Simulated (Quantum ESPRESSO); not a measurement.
# ZnO (2H polytype, cell built by hand): band edges, effective masses and transport

How do electrons and holes move in ZnO (2H polytype, cell built by hand)? Find the band edges, their curvature and the transport coefficients against doping.

Main program and level: Quantum ESPRESSO 7.5; DFT PBEsol, scalar-relativistic, plane waves, GBRV ultrasoft pseudopotentials.

The experiments to compare with:

“Local structures of polar wurtzites Zn1-xMgxO studied by Raman and 67Zn/25Mg NMR spectroscopies and by total neutron scattering” (2008, arxiv:0808.0492) reports for ZnO, wurtzite, by time-of-flight neutron powder diffraction (polycrystalline, from oxalate precursor, 298 K): lattice constant a (a, Rietveld) 3.24945 ± 1e-05 Å; lattice constant c (c, Rietveld) 5.20574 ± 3e-05 Å.

For ZnO, wurtzite (bulk crystal), “Effect of Strain and Surface Proximity on the Acceptor Grouping in ZnO” (2023, pmc:10652265) quotes earlier work: band gap (experimental band gap quoted from earlier work) about 3.38 eV [literature gap quoted in the computational methods as the target for the +U parameters …].

Most raw output is cut from this account.

## (1) The structure

It takes space group P6_3mc (No. 186, hexagonal). Conventional cell: a = 3.250 Å, b = 3.250 Å, c = 5.307 Å, α = 90.00°, β = 90.00°, γ = 120.00°. Nearest to Zn lie 4 O at 1.99 Å. O has 4 Zn at 1.99 Å nearest. Farther neighbours and most contacts between anions are not listed.

Coordinates:

```cif
data_structure
_symmetry_space_group_name_H-M 'P 1'
_symmetry_Int_Tables_number 1
_cell_length_a 3.2500
_cell_length_b 3.2500
_cell_length_c 5.3072
_cell_angle_alpha 90.000
_cell_angle_beta 90.000
_cell_angle_gamma 120.000
_cell_volume 48.55
loop_
_atom_site_label
_atom_site_type_symbol
_atom_site_fract_x
_atom_site_fract_y
_atom_site_fract_z
_atom_site_occupancy
Zn1 Zn 0.33333 0.66667 0.00000 1
Zn2 Zn 0.66667 0.33333 0.50000 1
O3 O 0.33333 0.66667 0.37500 1
O4 O 0.66667 0.33333 0.87500 1
```

## (2) A first look on a coarse mesh

A coarse mesh with broad smearing shows cheaply whether there is a gap and how far the cell is from rest. The later settings follow from it.

Input file probe.in:

```
&CONTROL
  calculation = 'scf'
  prefix      = 'x'
  outdir      = './tmp'
  pseudo_dir  = './pseudo'
  tprnfor     = .true.
  tstress     = .true.
  verbosity   = 'high'
/
&SYSTEM
  ibrav       = 0
  nat         = 4
  ntyp        = 2
  ecutwfc     = 45.0
  ecutrho     = 270.0
  occupations = 'smearing'
  smearing    = 'gaussian'
  degauss     = 0.01
/
&ELECTRONS
  conv_thr         = 1.0d-07
  mixing_beta      = 0.7
  electron_maxstep = 100
/
ATOMIC_SPECIES
 Zn     65.3800  Zn.upf
 O      15.9990  O.upf
CELL_PARAMETERS angstrom
     3.250000000    0.000000000    0.000000000
    -1.625000000    2.814583000    0.000000000
     0.000000000    0.000000000    5.307228000
ATOMIC_POSITIONS crystal
 Zn     0.333333000   0.666667000   0.000000000
 Zn     0.666667000   0.333333000   0.500000000
 O      0.333333000   0.666667000   0.375000000
 O      0.666667000   0.333333000   0.875000000
K_POINTS automatic
 6 6 4 0 0 0
```

Launch:

```
$ OMP_NUM_THREADS=1 mpirun -n 4 pw.x -nk 4 -in probe.in > probe.out
```

Wall time 8.2 s (4 MPI ranks of Intel Xeon at 2.70GHz, shared host); peak memory 0.09 GiB.

A gap read on the k-mesh alone can miss the band edges.

This step gave:

```yaml
free_energy: -13429.7993 eV
energy_per_atom: -3357.4498 eV
volume_per_atom: 12.14 Å³
pressure: -4.032 GPa
gap_on_the_ground_state_mesh: 0.6636 eV
```

The cell starts stretched (-4.0 GPa), and the mesh shows a gap of 0.66 eV.

## (3) Relaxing the structure

Band edges move by tens of meV for each per cent of volume, so cell and ions are relaxed before anything is read from the bands.

Input file relax.in:

```
&CONTROL
  calculation   = 'vc-relax'
  prefix        = 'x'
  outdir        = './tmp'
  pseudo_dir    = './pseudo'
  tprnfor       = .true.
  tstress       = .true.
  forc_conv_thr = 2.0d-05
  etot_conv_thr = 1.0d-07
  nstep         = 40
/
&SYSTEM
  ibrav       = 0
  nat         = 4
  ntyp        = 2
  ecutwfc     = 45.0
  ecutrho     = 270.0
  occupations = 'fixed'
  nbnd        = 28
/
&ELECTRONS
  conv_thr         = 1.0d-11
  mixing_beta      = 0.7
  electron_maxstep = 100
/
&IONS
/
&CELL
  press_conv_thr = 0.1
/
ATOMIC_SPECIES
 Zn     65.3800  Zn.upf
 O      15.9990  O.upf
CELL_PARAMETERS angstrom
     3.250000000    0.000000000    0.000000000
    -1.625000000    2.814583000    0.000000000
     0.000000000    0.000000000    5.307228000
ATOMIC_POSITIONS crystal
 Zn     0.333333000   0.666667000   0.000000000
 Zn     0.666667000   0.333333000   0.500000000
 O      0.333333000   0.666667000   0.375000000
 O      0.666667000   0.333333000   0.875000000
K_POINTS automatic
 9 9 4 0 0 0
```

Launch:

```
$ OMP_NUM_THREADS=1 mpirun -n 4 pw.x -nk 4 -in relax.in > relax.out
```

The job ended after 2 min (4 MPI ranks; peak memory 0.09 GiB).

Relaxation path:

```
step  energy less that of the first step (eV)  largest force (eV/Å)  volume (Å³)
   1                                   0.0000                0.0386        48.55
   2                                  -0.0169                0.0378        47.56
   3                                  -0.0190                0.0356        47.08
   4                                  -0.0191                0.0327        47.10
   5                                  -0.0193                0.0298        47.10
   6                                  -0.0195                0.0256        47.11
   7                                  -0.0197                0.0191        47.12
   8                                  -0.0199                0.0094        47.13
   9                                  -0.0200                0.0006        47.13
  10                                  -0.0200                0.0002        47.13
  11                                  -0.0140                0.0002        47.13
```

```csv
"conventional cell, symmetrised",before,after,change
a (Å),3.250,3.231,-0.6 %
b (Å),3.250,3.231,-0.6 %
c (Å),5.307,5.213,-1.8 %
volume (Å³/atom),12.14,11.78,-2.9 %
```

The atoms that moved most (Å, as changes of fractional coordinates times the final cell):

```
atom     dx     dy      dz  length
 Zn2  0.000  0.000  -0.011   0.011
  O3  0.000  0.000   0.011   0.011
  O4  0.000  0.000   0.011   0.011
 Zn1  0.000  0.000  -0.011   0.011
```

Final coordinates:

```xyz
4
Lattice="3.2310 0.0000 0.0000 -1.6155 2.7981 0.0000 0.0000 0.0000 5.2135" Properties=species:S:1:pos:R:3 pbc="T T T"
Zn    0.0000    1.8654   -0.0106
Zn    1.6155    0.9327    2.5962
O     0.0000    1.8654    1.9656
O     1.6155    0.9327    4.5723
```

This step gave:

| Item | Value |
| --- | --- |
| free energy | -13429.8152 eV |
| energy per atom | -3357.4538 eV |
| volume per atom | 11.78 Å³ |
| pressure | 0.08700 GPa |
| gap on the ground-state mesh | 0.7228 eV |

The relaxation ends with a largest force of 1.5e-4 eV/Å.

## (4) Ground state

The self-consistent density of the unstrained cell, on which its band runs build.

Input file scf.in:

```
&CONTROL
  calculation = 'scf'
  prefix      = 'x'
  outdir      = './tmp'
  pseudo_dir  = './pseudo'
  tprnfor     = .true.
  tstress     = .true.
/
&SYSTEM
  ibrav       = 0
  nat         = 4
  ntyp        = 2
  ecutwfc     = 45.0
  ecutrho     = 270.0
  occupations = 'fixed'
  nbnd        = 28
/
&ELECTRONS
  conv_thr         = 1.0d-12
  mixing_beta      = 0.7
  electron_maxstep = 100
/
ATOMIC_SPECIES
 Zn     65.3800  Zn.upf
 O      15.9990  O.upf
CELL_PARAMETERS angstrom
     3.230972114    0.000000000    0.000000000
    -1.615486057    2.798103930    0.000000000
     0.000000000    0.000000000    5.213460943
ATOMIC_POSITIONS crystal
 Zn     0.333333333   0.666666667  -0.002027197
 Zn     0.666666667   0.333333333   0.497972803
 O      0.333333333   0.666666667   0.377027197
 O      0.666666667   0.333333333   0.877027197
K_POINTS automatic
 9 9 4 0 0 0
```

Launch:

```
$ OMP_NUM_THREADS=1 mpirun -n 4 pw.x -nk 4 -in scf.in > scf.out
```

The job ended after 22 s (4 MPI ranks; peak memory 0.09 GiB).

Numbers from this step:

```
free energy : -13429.8151 eV
```

At this level the gap is 0.72 eV on the k-mesh of the self-consistent run, which can miss the band edges.

## (5) Band mesh and path

Transport needs the bands over the whole zone. They are solved at fixed density on 18×18×8 points, with empty bands.

nscf.in, as its differences from scf.in of step 4:

```diff
@@ -1,3 +1,4 @@
 &CONTROL
-  calculation = 'scf'
+  verbosity = 'high'
+  calculation = 'nscf'
   prefix      = 'x'
@@ -5,6 +6,5 @@
   pseudo_dir  = './pseudo'
-  tprnfor     = .true.
-  tstress     = .true.
 /
 &SYSTEM
+  nbnd = 36
   ibrav       = 0
@@ -15,5 +15,6 @@
   occupations = 'fixed'
-  nbnd        = 28
 /
 &ELECTRONS
+  diago_full_acc = .true.
+  diago_thr_init = 1.0d-9
   conv_thr         = 1.0d-12
@@ -35,2 +36,2 @@
 K_POINTS automatic
- 9 9 4 0 0 0
+ 18 18 8 0 0 0
```

Launch:

```
$ OMP_NUM_THREADS=1 mpirun -n 4 pw.x -nk 4 -in nscf.in > nscf.out
```

Elapsed: 28 s, on 4 MPI ranks; peak memory 0.08 GiB; 1.8 min of CPU time.

This step gave:

```
gap on the band mesh : 0.7228 eV
```

## (6) Bands along a path

Eigenvalues along a path through the zone show the dispersion between the points of the mesh.

A path through the symmetry points, for the eye.

bands.in, as its differences from nscf.in of step 5:

```diff
@@ -2,3 +2,3 @@
   verbosity = 'high'
-  calculation = 'nscf'
+  calculation = 'bands'
   prefix      = 'x'
@@ -35,3 +35,12 @@
  O      0.666666667   0.333333333   0.877027197
-K_POINTS automatic
- 18 18 8 0 0 0
+K_POINTS crystal
+ 75
+   0.000000000  0.000000000  0.000000000 1
+   0.062500000  0.000000000  0.000000000 1
+   0.125000000  0.000000000  0.000000000 1
+   0.187500000  0.000000000  0.000000000 1
+   0.250000000  0.000000000  0.000000000 1
+   0.312500000  0.000000000  0.000000000 1
+   0.375000000  0.000000000  0.000000000 1
+   0.437500000  0.000000000  0.000000000 1
+      [... 67 more points cut here ...]
```

Launch:

```
$ OMP_NUM_THREADS=1 mpirun -n 4 pw.x -nk 4 -in bands.in > bands.out
```

Wall time 16 s (4 MPI ranks); peak memory 0.09 GiB; 62 s of CPU time.

The electronic bands at the labelled points (eV, zero at the Fermi or highest occupied level of the dense run; v1 is the highest filled band, c1 the lowest empty one):

| point | v4 | v3 | v2 | v1 | c1 | c2 |
| --- | --- | --- | --- | --- | --- | --- |
| Γ | -0.81 | -0.10 | 0.00 | 0.00 | 0.72 | 5.18 |
| halfway | -1.73 | -1.53 | -0.53 | -0.40 | 3.21 | 7.02 |
| M | -2.89 | -2.32 | -1.33 | -0.86 | 5.75 | 6.75 |
| halfway | -3.24 | -2.44 | -1.58 | -1.23 | 6.45 | 7.36 |
| K | -3.56 | -1.97 | -1.97 | -1.78 | 7.51 | 7.71 |
| halfway | -2.32 | -1.74 | -0.67 | -0.64 | 3.78 | 7.39 |
| Γ | -0.81 | -0.10 | 0.00 | 0.00 | 0.72 | 5.18 |
| halfway | -0.69 | -0.69 | -0.12 | -0.12 | 1.87 | 4.66 |
| A | -0.40 | -0.40 | -0.40 | -0.40 | 3.40 | 3.40 |
| halfway | -1.36 | -1.36 | -0.95 | -0.95 | 4.72 | 4.72 |
| L | -1.54 | -1.54 | -1.41 | -1.41 | 5.61 | 5.61 |
| halfway | -2.18 | -2.18 | -1.32 | -1.32 | 6.39 | 6.39 |
| H | -2.75 | -2.75 | -1.29 | -1.29 | 7.89 | 7.89 |
| halfway | -1.45 | -1.45 | -1.24 | -1.24 | 5.11 | 5.11 |
| A | -0.40 | -0.40 | -0.40 | -0.40 | 3.40 | 3.40 |
| jump to L | -1.54 | -1.54 | -1.41 | -1.41 | 5.61 | 5.61 |
| halfway | -2.30 | -2.07 | -1.18 | -1.05 | 5.42 | 6.39 |
| M | -2.89 | -2.32 | -1.33 | -0.86 | 5.75 | 6.75 |
| jump to H | -2.75 | -2.75 | -1.29 | -1.29 | 7.89 | 7.89 |
| halfway | -3.46 | -2.07 | -1.62 | -1.62 | 7.66 | 7.78 |
| K | -3.56 | -1.97 | -1.97 | -1.78 | 7.51 | 7.71 |

The path shows a direct gap of 0.72 eV (valence top at Γ, conduction bottom at Γ).

## (7) Curvature at the band edges

Central differences along 13 directions give the curvature at each extremum. Two step lengths are used, which the caption names.

bands.in: that of step 6 with these lines changed.

```diff
@@ -36,11 +36,11 @@
 K_POINTS crystal
- 75
+ 106
    0.000000000  0.000000000  0.000000000 1
-   0.062500000  0.000000000  0.000000000 1
-   0.125000000  0.000000000  0.000000000 1
-   0.187500000  0.000000000  0.000000000 1
-   0.250000000  0.000000000  0.000000000 1
-   0.312500000  0.000000000  0.000000000 1
-   0.375000000  0.000000000  0.000000000 1
-   0.437500000  0.000000000  0.000000000 1
-      [... 67 more points cut here ...]
+   0.004113801 -0.002056901  0.000000000 1
+   0.000000000  0.003562657  0.000000000 1
+   0.000000000  0.000000000  0.006637985 1
+   0.002908897  0.001064730  0.000000000 1
+   0.002908897 -0.003973627  0.000000000 1
+   0.002908897 -0.001454448  0.004693764 1
+   0.002908897 -0.001454448 -0.004693764 1
+      [... 98 more points cut here ...]
```

Elapsed: 25 s, on 4 MPI ranks; peak memory 0.09 GiB.

This step gave:

```
gap                             : 0.7228 eV
least direct gap at the extrema : 0.7228 eV
```

Principal masses from central differences at 0.008 and 0.03 1/Å; none where several bands meet, where no mass tensor could be fitted or where the gap at the point is too small for a parabola; 0.04 and 0.08 1/Å away from Γ, extrapolated to zero step, since the plane-wave count jumps with k. Band extrema:

```
      band  point  k1  k2  k3  valleys in the zone  degeneracy  E - E_VBM (eV)  direct gap there (eV)  m1 (m_e)  m2 (m_e)  m3 (m_e)  DOS mass of one valley (m_e)  conductivity mass (m_e)  non-parabolicity (1/eV)
conduction      Γ   0   0   0                    1           1          0.7228                 0.7228     0.134     0.134     0.137                         0.135                    0.135                        -
   valence      Γ   0   0   0                    1           2               0                 0.7228         -         -         -                             -                        -                        -
```

Cartesian directions of the cell. Directional masses, by row:

```
      band  point  branch from the edge  offset from the edge (eV)  m along 100 (m_e)  m along 010 (m_e)  m along 001 (m_e)  m along 110 (m_e)  m along 101 (m_e)  m along 011 (m_e)  m along 111 (m_e)
conduction      Γ                     1                          0              0.134              0.134              0.137              0.134              0.136              0.136              0.135
   valence      Γ                     1                          0               2.57               2.57               2.85               2.57               2.71               2.71               2.66
   valence      Γ                     2                          0              0.148              0.148               2.85              0.148              0.284              0.284              0.218
   valence      Γ                     3                     0.0945               2.35               2.35               0.15               2.35               0.28               0.28              0.397
```

Band alignment, in eV, zero at the valence-band maximum:

```
              energy (eV)
conduction Γ         0.72
   valence Γ         0.00
   valence Γ         0.00
   valence Γ        -0.10
```

The refined gap is 0.723 eV, within a few meV of the value on the ground-state mesh.

[end of part 1 of 2]

[Launcher and loader lines and one remark on files are left out of these logs.]

[Logs are printed without paths, hosts, clocks, repeated set-up lines and the standing remarks that a program may print on its own settings, such as how far it seeks lower states.]

[Hosts, paths, dates, database ids (printed as entryN), source tags and the programs' standing remarks are cut or masked in the printed files.]
